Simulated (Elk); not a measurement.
# KI (Pm-3m): optical spectra by all-electron TDDFT kernels and BSE

Can a cheap TDDFT kernel stand in for the Bethe-Salpeter equation in KI (Pm-3m)?

Method: LDA with a scissors shift, linear response and BSE, all-electron APW+lo, in Elk 11.2.3 (patched build).

**1. The structure**

The structure is cubic, space group Pm-3m (No. 221). Conventional cell: a = 4.291 Å, b = 4.291 Å, c = 4.291 Å, α = 90.00°, β = 90.00°, γ = 90.00°. K has 8 I at 3.72 Å nearest. Nearest to I lie 8 K at 3.72 Å. Farther neighbours and most contacts between anions are not listed.

The cell and positions are those that the Materials Project relaxed with its own functionals (PBE, PBE+U or r2SCAN), kept fixed. This is not the form that KI usually takes at ambient conditions. Spin-orbit coupling is left out unless a step names it.

**2. Ground state**

elk.in

```
tasks
  0

xctype
  3

rgkmax
  8.5

gmaxvr
  18.0

lmaxapw
  10

lmaxo
  8

nxlo
  2

lorbcnd
  .true.

autolinengy
  .true.

tshift
  .false.

ngridk
  6 6 6

swidth
  0.0005

maxscl
  80

sppath
  './'

avec
  8.1091864343 0.0000000000 0.0000000000
  0.0000000000 8.1091864343 0.0000000000
  0.0000000000 0.0000000000 8.1091864343

atoms
  2
  'K.in'
  1
  0.0000000000 0.0000000000 0.0000000000
  'I.in'
  1
  0.5000000000 0.5000000000 0.5000000000
```

On the command line:

```
OMP_NUM_THREADS=4 elk > log
```

Numbers of over 12 decimals in the logs are rounded to 6 here.

The log of the run:

```text
┌─────────────────────────┐
│ Elk code version 11.2.3 │
└─────────────────────────┘

All units are atomic (Hartree, Bohr, etc.)

┌─────────────────────────────────────────────────┐
│ Ground-state run starting from atomic densities │
└─────────────────────────────────────────────────┘

Lattice vectors :
   8.109186434       0.000000000       0.000000000
   0.000000000       8.109186434       0.000000000
   0.000000000       0.000000000       8.109186434

Reciprocal lattice vectors :
  0.7748231414       0.000000000       0.000000000
   0.000000000      0.7748231414       0.000000000
   0.000000000       0.000000000      0.7748231414

Unit cell volume      :    533.2512173
Brillouin zone volume :   0.4651657706

Muffin-tin inner radius fraction :   0.1000000000E-01

Nuclei treated as point charges

Species : 1 (K)
 parameters loaded from : K.in
 name : potassium
 nuclear charge    :   -19.00000000
 electronic charge :    19.00000000
 atomic mass :    71271.84090
 muffin-tin radius :    2.400000000
 number of radial points in muffin-tin :    497
 inner part over the whole radius :   0.9891652203E-02
 number on inner part of muffin-tin    :    349
 approximate nuclear radius :   0.6514746337E-04
 number of mesh points to nuclear radius :    160
 atomic positions (lattice), magnetic fields (Cartesian) :
  1 :   0.00000000  0.00000000  0.00000000    0.00000000  0.00000000  0.00000000

Species : 2 (I)
 parameters loaded from : I.in
 name : iodine
 nuclear charge    :   -53.00000000
 electronic charge :    53.00000000
 atomic mass :    231332.6972
 muffin-tin radius :    2.600000000
 number of radial points in muffin-tin :    597
 inner part over the whole radius :   0.9964907323E-02
 number on inner part of muffin-tin    :    426
 approximate nuclear radius :   0.9002358621E-04
 number of mesh points to nuclear radius :    216
 atomic positions (lattice), magnetic fields (Cartesian) :
  1 :   0.50000000  0.50000000  0.50000000    0.00000000  0.00000000  0.00000000

Total number of atoms per unit cell :    2
Total muffin-tin volume :    131.5280124
 ratio of muffin-tin to unit cell volume :   0.2466529999

Spin treatment :
 spin-unpolarised

Number of Bravais lattice symmetries :   48
Number of crystal symmetries         :   48
Crystal has inversion symmetry
Real symmetric eigensolver will be used

k-point grid :      6     6     6
k-point offset :    0.000000000       0.000000000       0.000000000
k-point set is reduced with full crystal symmetry group
Total number of k-points :       20

Muffin-tin radius times maximum |G+k| :    8.500000000
 using average radius
Maximum |G+k| for APW functions       :    3.400000000
Maximum (1/2)|G+k|²                   :    5.780000000
Maximum |G| for potential and density :    18.00000000
Constant for pseudocharge density :   12
 order of it for each species :   19  19
[...]
sum of occupied eigenvalues :     -4690.6063347985
 electron kinetic            :      8141.3122974379
 core electron kinetic       :      7915.2395027053
 Coulomb                     :     -15647.957477604
 Coulomb potential           :     -12548.644196766
 nuclear-nuclear             :     -654.15514488080
 electron-nuclear            :     -17447.218975609
 Hartree                     :      2453.4166428859
 Madelung                    :     -9373.6353792211
 xc potential                :     -283.27443547082
 exchange                    :     -201.13094077414
 correlation                 :     -6.614614
 electron entropic           :    -0.10288878617000E-11
 total energy                :     -7714.3907351973

Difference between fixed linearisation and Fermi energies (dlefe) :  -0.1639688110

Density of states at Fermi energy :   0.1999750975E-06
 (states/Hartree/unit cell)

Estimated indirect band gap :   0.1256961640
 from k-point 10 to k-point 1
Estimated direct band gap   :   0.1380045505
 at k-point 1

Charges :
 core                        :    46.00000000
 valence                     :    26.00000000
 interstitial                :    3.394939472
 muffin-tins (core leakage)
  species : 1 (K)
   atom 1                    :    17.53324533     ( -0.3352839929E-05)
  species : 2 (I)
   atom 1                    :    51.07181520     (  0.2012954726E-03)
 total in muffin-tins        :    68.60506053
 total calculated charge     :    71.99980433
 total charge                :    72.00000000
 error                       :   0.1956728219E-03

[... loops left out ...]

┌──────────────────┐
│ Loop number : 15 │
└──────────────────┘

Energies :
 Fermi                       :     0.63299750030504E-01
 sum of occupied eigenvalues :     -4683.6168928757
 electron kinetic            :      8141.6871194813
 core electron kinetic       :      7915.5165588816
 Coulomb                     :     -15647.966877254
 Coulomb potential           :     -12549.908391733
 nuclear-nuclear             :     -654.15514488080
 electron-nuclear            :     -17446.013490490
 Hartree                     :      2452.2017581169
 Madelung                    :     -9373.0126813872
 xc potential                :     -275.39562062383
 exchange                    :     -201.11383752524
 correlation                 :     -6.613184
 electron entropic           :    -0.10258701985722E-11
 total energy                :     -7714.0067790266

Difference between fixed linearisation and Fermi energies (dlefe) :  -0.1237356076

Density of states at Fermi energy :   0.1999754166E-06
 (states/Hartree/unit cell)

Estimated indirect band gap :   0.1096831909
 from k-point 10 to k-point 1
Estimated direct band gap   :   0.1232453347
 at k-point 1

Charges :
 core                        :    46.00000000
 valence                     :    26.00000000
 interstitial                :    3.474445891
 muffin-tins (core leakage)
  species : 1 (K)
   atom 1                    :    17.56130233     ( -0.3354022489E-05)
  species : 2 (I)
   atom 1                    :    50.96425178     (  0.1980985951E-03)
 total in muffin-tins        :    68.52555411
 total calculated charge     :    71.99980765
 total charge                :    72.00000000
 error                       :   0.1923548685E-03

┌──────────────────────────────┐
│ Self-consistent loop stopped │
└──────────────────────────────┘

Warning : core states of species 2 leak from the muffin-tin :   0.1980985951E-03

Wrote STATE.OUT
```

Run time: 9.8 s. Hardware: 4 threads of Arm Neoverse V2, shared host; peak memory 0.21 GiB.

Gap 2.98 eV, least direct gap 3.35 eV on this mesh.

**3. TB09 potential**

The TB09 potential is fitted to give wider gaps than a GGA at the cost of a density functional; the difference of the two least direct gaps sets the scissors shift.

elk.in, as its differences from that of step 2:

```diff
@@ -4,3 +4,3 @@
 xctype
-  3
+  100 208 12
 
@@ -18,9 +18,3 @@
 
-nxlo
-  2
-
 lorbcnd
-  .true.
-
-autolinengy
   .true.
@@ -37,3 +31,12 @@
 maxscl
-  80
+  35
+
+mixtype
+  3
+
+epspot
+  1.e-5
+
+epsengy
+  1.0
```

On the command line:

```
OMP_NUM_THREADS=4 elk > log
```

The log of the run:

```text
┌─────────────────────────┐
│ Elk code version 11.2.3 │
└─────────────────────────┘

All units are atomic (Hartree, Bohr, etc.)

┌─────────────────────────────────────────────────┐
│ Ground-state run starting from atomic densities │
└─────────────────────────────────────────────────┘

Lattice vectors :
   8.109186434       0.000000000       0.000000000
   0.000000000       8.109186434       0.000000000
   0.000000000       0.000000000       8.109186434

Reciprocal lattice vectors :
  0.7748231414       0.000000000       0.000000000
[...]
muffin-tins (core leakage)
  species : 1 (K)
   atom 1                    :    17.63687980     ( -0.1119486139E-06)
  species : 2 (I)
   atom 1                    :    51.09617593     (  0.1923270610E-03)
 total in muffin-tins        :    68.73305573
 total calculated charge     :    71.99981043
 total charge                :    72.00000000
 error                       :   0.1895698038E-03

Tran-Blaha '09 constant c :    1.297041060

┌──────────────────────────────┐
│ Self-consistent loop stopped │
└──────────────────────────────┘

Warning : core states of species 2 leak from the muffin-tin :   0.1923270610E-03

Wrote STATE.OUT
[key lines of the parts left out:]
total energy                :     -7505.8303179025
```

Run time: 51 s. Hardware: 4 threads; peak memory 0.25 GiB.

Gap 5.26 eV, least direct gap 5.47 eV on this mesh. The potential's own target was not met, but the gap had settled. The shift taken is 2.117 eV.

**4. Shifted mesh for spectra**

Spectra converge faster on a mesh shifted off the symmetry points, so the states are solved again there.

elk.in, as its differences from that of step 3:

```diff
@@ -4,3 +4,3 @@
 xctype
-  100 208 12
+  3
 
@@ -18,3 +18,9 @@
 
+nxlo
+  2
+
 lorbcnd
+  .true.
+
+autolinengy
   .true.
@@ -25,3 +31,3 @@
 ngridk
-  6 6 6
+  2 2 2
 
@@ -31,12 +37,9 @@
 maxscl
-  35
+  80
 
-mixtype
-  3
+vkloff
+  0.05 0.15 0.25
 
-epspot
-  1.e-5
-
-epsengy
-  1.0
+nempty
+  10
```

On the command line:

```
OMP_NUM_THREADS=4 elk > log
```

The log of the run:

```text
┌─────────────────────────┐
│ Elk code version 11.2.3 │
└─────────────────────────┘

All units are atomic (Hartree, Bohr, etc.)

┌─────────────────────────────────────────────────┐
│ Ground-state run starting from atomic densities │
└─────────────────────────────────────────────────┘

Lattice vectors :
   8.109186434       0.000000000       0.000000000
   0.000000000       8.109186434       0.000000000
   0.000000000       0.000000000       8.109186434

Reciprocal lattice vectors :
  0.7748231414       0.000000000       0.000000000
[...]
interstitial                :    3.450306186
 muffin-tins (core leakage)
  species : 1 (K)
   atom 1                    :    17.56054014     ( -0.3354060308E-05)
  species : 2 (I)
   atom 1                    :    50.98915368     (  0.1986340141E-03)
 total in muffin-tins        :    68.54969381
 total calculated charge     :    71.99980766
 total charge                :    72.00000000
 error                       :   0.1923366662E-03

┌──────────────────────────────┐
│ Self-consistent loop stopped │
└──────────────────────────────┘

Warning : core states of species 2 leak from the muffin-tin :   0.1986340141E-03

Wrote STATE.OUT
[key lines of the parts left out:]
total energy                :     -7713.9988857416
```

Run time: 6.2 s. Hardware: 4 threads; peak memory 0.21 GiB.

Gap 3.54 eV, least direct gap 3.84 eV on this mesh.

**5. Independent particles**

The simplest spectrum: a sum over transitions, no local fields.

elk.in, as its differences from that of step 4:

```diff
@@ -1,3 +1,4 @@
 tasks
-  0
+  120
+  121
 
@@ -33,8 +34,2 @@
 
-swidth
-  0.0005
-
-maxscl
-  80
-
 vkloff
@@ -44,2 +39,20 @@
   10
+
+swidth
+  0.00551
+
+scissor
+  0.07778
+
+gmaxrf
+  2.5
+
+wplot
+  289 100 0
+  0.0 0.5318
+
+optcomp
+  1 1
+  2 2
+  3 3
```

On the command line:

```
OMP_NUM_THREADS=4 elk > log
```

The log of the run:

```text
┌─────────────────────────────────┐
│ Elk code version 11.2.3 started │
└─────────────────────────────────┘

┌────────────────────┐
│ Current task : 120 │
└────────────────────┘

Info(genpmat): 1 of 8 k-points
Info(genpmat): 2 of 8 k-points
[... further progress lines ...]

Info(writepmat):
 momentum matrix elements written to file PMAT.OUT

┌────────────────────┐
│ Current task : 121 │
└────────────────────┘
Info(dielectric): 1 of 8 k-points
Info(dielectric): 2 of 8 k-points
[... further progress lines ...]

Info(dielectric):
 dielectric tensor written to EPSILON_ij.OUT
 optical conductivity written to SIGMA_ij.OUT
 for components
  i = 1, j = 1
  i = 2, j = 2
  i = 3, j = 3

┌──────────────────┐
│ Elk code stopped │
└──────────────────┘
```

Elapsed: 0.84 s, on 4 threads; peak memory 0.16 GiB.

ε(0) = 3.57, tallest peak 13.4 at 7.86 eV.

**6. RPA with local fields**

Local fields come in through the Hartree kernel.

elk.in, as its differences from that of step 5:

```diff
@@ -1,4 +1,3 @@
 tasks
-  120
-  121
+  320
 
@@ -47,3 +46,3 @@
 gmaxrf
-  2.5
+  1.5
 
@@ -57,2 +56,5 @@
   3 3
+
+fxctype
+  1
```

On the command line:

```
OMP_NUM_THREADS=4 elk > log
```

The log of the run:

```text
┌─────────────────────────────────┐
│ Elk code version 11.2.3 started │
└─────────────────────────────────┘

┌────────────────────┐
│ Current task : 320 │
└────────────────────┘
Info(tddftlr): 1 of 8 k-points
Info(tddftlr): 2 of 8 k-points
[... further progress lines ...]

Info(tddftlr):
 Dielectric tensor written to EPSILON_TDDFT_ij.OUT
 Inverse written to EPSINV_TDDFT_ij.OUT
 Macroscopic part written to EPSM_TDDFT_ij.OUT
 for components
  i = 1, j = 1
  i = 2, j = 2
  i = 3, j = 3

 Faraday angle parameters Δδ and Δβ written to FARADAY.OUT
 MOKE Kerr angle written to KERR_TDDFT.OUT
 Magnetic linear dichroism (MLD) spectrum written to MLD.OUT

 Note that the q-vector is zero and therefore the head of the
 tensor is a 3 × 3 matrix and the wings are 3 × ngrf matrices

┌──────────────────┐
│ Elk code stopped │
└──────────────────┘
```

The job ended after 1.2 s (4 threads; peak memory 0.18 GiB).

ε(0) = 3.09, tallest peak 9.15 at 7.96 eV.

**7. Bootstrap kernel**

The bootstrap kernel is long-ranged and tied to the screening, and can bind an exciton.

elk.in, as its differences from that of step 6:

```diff
@@ -58,3 +58,3 @@
 fxctype
-  1
+  210
```

On the command line:

```
OMP_NUM_THREADS=4 elk > log
```

The log of the run:

```text
┌─────────────────────────────────┐
│ Elk code version 11.2.3 started │
└─────────────────────────────────┘

┌────────────────────┐
│ Current task : 320 │
└────────────────────┘
Info(tddftlr): 1 of 8 k-points
Info(tddftlr): 2 of 8 k-points
[... further progress lines ...]
Info(tddftlr): done 10 bootstrap iterations
 head of matrix v⁻¹⸍² f_xc v⁻¹⸍² :   0.2261376900
  multiplied by -4π gives α :   -2.841730022

Info(tddftlr):
 Dielectric tensor written to EPSILON_TDDFT_ij.OUT
 Inverse written to EPSINV_TDDFT_ij.OUT
 Macroscopic part written to EPSM_TDDFT_ij.OUT
 for components
  i = 1, j = 1
  i = 2, j = 2
  i = 3, j = 3

 Faraday angle parameters Δδ and Δβ written to FARADAY.OUT
 MOKE Kerr angle written to KERR_TDDFT.OUT
 Magnetic linear dichroism (MLD) spectrum written to MLD.OUT

 Note that the q-vector is zero and therefore the head of the
 tensor is a 3 × 3 matrix and the wings are 3 × ngrf matrices

┌──────────────────┐
│ Elk code stopped │
└──────────────────┘
```

It took 1.4 s on 4 threads; peak memory 0.18 GiB; 4.2 s of CPU time.

ε(0) = 3.57, tallest peak 10.3 at 7.76 eV.

**8. Adiabatic LDA kernel**

A local kernel lacks the 1/q² term that binds excitons in a solid.

elk.in, as its differences from that of step 7:

```diff
@@ -58,3 +58,3 @@
 fxctype
-  210
+  3
```

On the command line:

```
OMP_NUM_THREADS=4 elk > log
```

The log of the run:

```text
┌─────────────────────────────────┐
│ Elk code version 11.2.3 started │
└─────────────────────────────────┘

┌────────────────────┐
│ Current task : 320 │
└────────────────────┘
Info(tddftlr): 1 of 8 k-points
Info(tddftlr): 2 of 8 k-points
[... further progress lines ...]

Info(tddftlr):
 Dielectric tensor written to EPSILON_TDDFT_ij.OUT
 Inverse written to EPSINV_TDDFT_ij.OUT
 Macroscopic part written to EPSM_TDDFT_ij.OUT
 for components
  i = 1, j = 1
  i = 2, j = 2
  i = 3, j = 3

 Faraday angle parameters Δδ and Δβ written to FARADAY.OUT
 MOKE Kerr angle written to KERR_TDDFT.OUT
 Magnetic linear dichroism (MLD) spectrum written to MLD.OUT

 Note that the q-vector is zero and therefore the head of the
 tensor is a 3 × 3 matrix and the wings are 3 × ngrf matrices

┌──────────────────┐
│ Elk code stopped │
└──────────────────┘
```

The job ended after 4 s (4 threads; peak memory 0.18 GiB; 6.8 s of CPU time).

ε(0) = 3.27, tallest peak 10.4 at 7.96 eV.

**9. Inverse dielectric matrix**

The static inverse dielectric matrix screens the electron-hole attraction in the next steps.

elk.in, as its differences from that of step 8:

```diff
@@ -1,3 +1,3 @@
 tasks
-  320
+  180
 
@@ -46,3 +46,3 @@
 gmaxrf
-  1.5
+  2.5
 
@@ -56,5 +56,2 @@
   3 3
-
-fxctype
-  3
```

On the command line:

```
OMP_NUM_THREADS=4 elk > log
```

The log of the run:

```text
┌─────────────────────────────────┐
│ Elk code version 11.2.3 started │
└─────────────────────────────────┘

┌────────────────────┐
│ Current task : 180 │
└────────────────────┘

Info(epsinv): 1 of 4 q-points
Info(epsinv): 2 of 4 q-points
[... further progress lines ...]

Info(writeepsinv):
 inverse RPA dielectric function, ϵ⁻¹(G,G',q,w), written to EPSINV.OUT

┌──────────────────┐
│ Elk code stopped │
└──────────────────┘
```

Wall time 6.6 s (4 threads); peak memory 0.18 GiB.

**10. BSE**

Light makes an electron and a hole together. The Bethe-Salpeter equation adds their screened attraction and their exchange, in a window of bands around the gap.

elk.in, as its differences from that of step 9:

```diff
@@ -1,3 +1,5 @@
 tasks
-  180
+  185
+  186
+  187
 
@@ -57,2 +59,8 @@
 
+nvbse
+  3
+
+ncbse
+  3
+
 sppath
```

On the command line:

```
OMP_NUM_THREADS=4 elk > log
```

The log of the run:

```text
┌─────────────────────────────────┐
│ Elk code version 11.2.3 started │
└─────────────────────────────────┘

┌────────────────────┐
│ Current task : 185 │
└────────────────────┘

Info(writehmlbse): setting up BSE Hamiltonian matrix
Info(hmlxbse): 1 of 8 k-points
Info(hmlxbse): 2 of 8 k-points
[... further progress lines ...]

Info(writehmlbse): BSE Hamiltonian matrix written to HMLBSE.OUT

┌────────────────────┐
│ Current task : 186 │
└────────────────────┘
Info(writeevbse): diagonalising the BSE Hamiltonian matrix

Info(writeevbse):
 BSE eigenvectors and eigenvalues written to EVBSE.OUT
 BSE eigenvalues written to EIGVAL_BSE.OUT

┌────────────────────┐
│ Current task : 187 │
└────────────────────┘

Info(dielectric_bse):
 dielectric tensor written to EPSILON_BSE_ij.OUT
 for components
  i = 1, j = 1
  i = 2, j = 2
  i = 3, j = 3

┌──────────────────┐
│ Elk code stopped │
└──────────────────┘
```

Wall time 1.9 s (4 threads); peak memory 0.18 GiB.

ε(0) = 3.30, tallest peak 9.71 at 6.51 eV; lowest state 4.481 eV.

Broadening 0.15 eV; scissors 2.12 eV from TB09; shifted mesh; transition window only; mean of xx, yy and zz. Limits: finite bands, cutoff and mesh; coarse k mesh; exciton not shown settled in the k mesh. The ε₂, BSE by photon energy; read off at these points:

| photon energy (eV) | ε₂, BSE |
| --- | --- |
| 0.000 | 0 |
| 0.250 | 0.00565 |
| 0.500 | 0.0115 |
| 0.750 | 0.0176 |
| 1.000 | 0.0243 |
| 1.250 | 0.0317 |
| 1.500 | 0.0403 |
| 1.750 | 0.0504 |
| 2.000 | 0.0627 |
| 2.250 | 0.0781 |
| 2.500 | 0.0982 |
| 2.750 | 0.126 |
| 3.000 | 0.165 |
| 3.250 | 0.225 |
| 3.500 | 0.326 |
| 3.750 | 0.524 |
| 4.000 | 1.02 |
| 4.250 | 2.91 |
| 4.500 | 9.58 |
| 4.750 | 5.61 |
| 5.000 | 3.45 |
| 5.250 | 1.96 |
| 5.500 | 3.02 |
| 5.708 | 6.39 |
| 5.750 | 6.24 |
| 6.000 | 4.66 |
| 6.250 | 4.57 |
| 6.500 | 9.63 |
| 6.750 | 7.41 |
| 7.000 | 3.68 |
| 7.250 | 3.05 |
| 7.500 | 2.89 |
| 7.750 | 2.73 |
| 8.000 | 2.48 |
| 8.250 | 1.60 |
| 8.500 | 0.709 |
| 8.750 | 0.767 |
| 9.000 | 0.765 |
| 9.250 | 1.08 |
| 9.500 | 0.569 |
| 9.750 | 0.340 |
| 10.000 | 0.213 |
| 10.250 | 0.117 |
| 10.500 | 0.0845 |
| 10.750 | 0.0672 |
| 11.000 | 0.0559 |
| 11.250 | 0.0477 |
| 11.500 | 0.0414 |
| 11.750 | 0.0364 |
| 12.000 | 0.0323 |
| 12.250 | 0.0289 |
| 12.500 | 0.0260 |
| 12.750 | 0.0236 |
| 13.000 | 0.0215 |
| 13.250 | 0.0196 |
| 13.500 | 0.0180 |
| 13.750 | 0.0166 |
| 14.000 | 0.0153 |
| 14.250 | 0.0142 |

(Continued in part 2 of 2.)

[Paths, hosts, dates, memory and timing lines, banners, echoed tables and standing remarks are left out of the program output.]

[Logs are printed without paths, hosts, clocks, repeated set-up lines and the standing remarks that a program may print on its own settings, such as how far it seeks lower states.]

[Runs of the session that timed out or met a known fault of the program may be left out.]

[Hosts, paths, dates, database ids (printed as entryN), source tags and the programs' standing remarks are cut or masked in the printed files.]
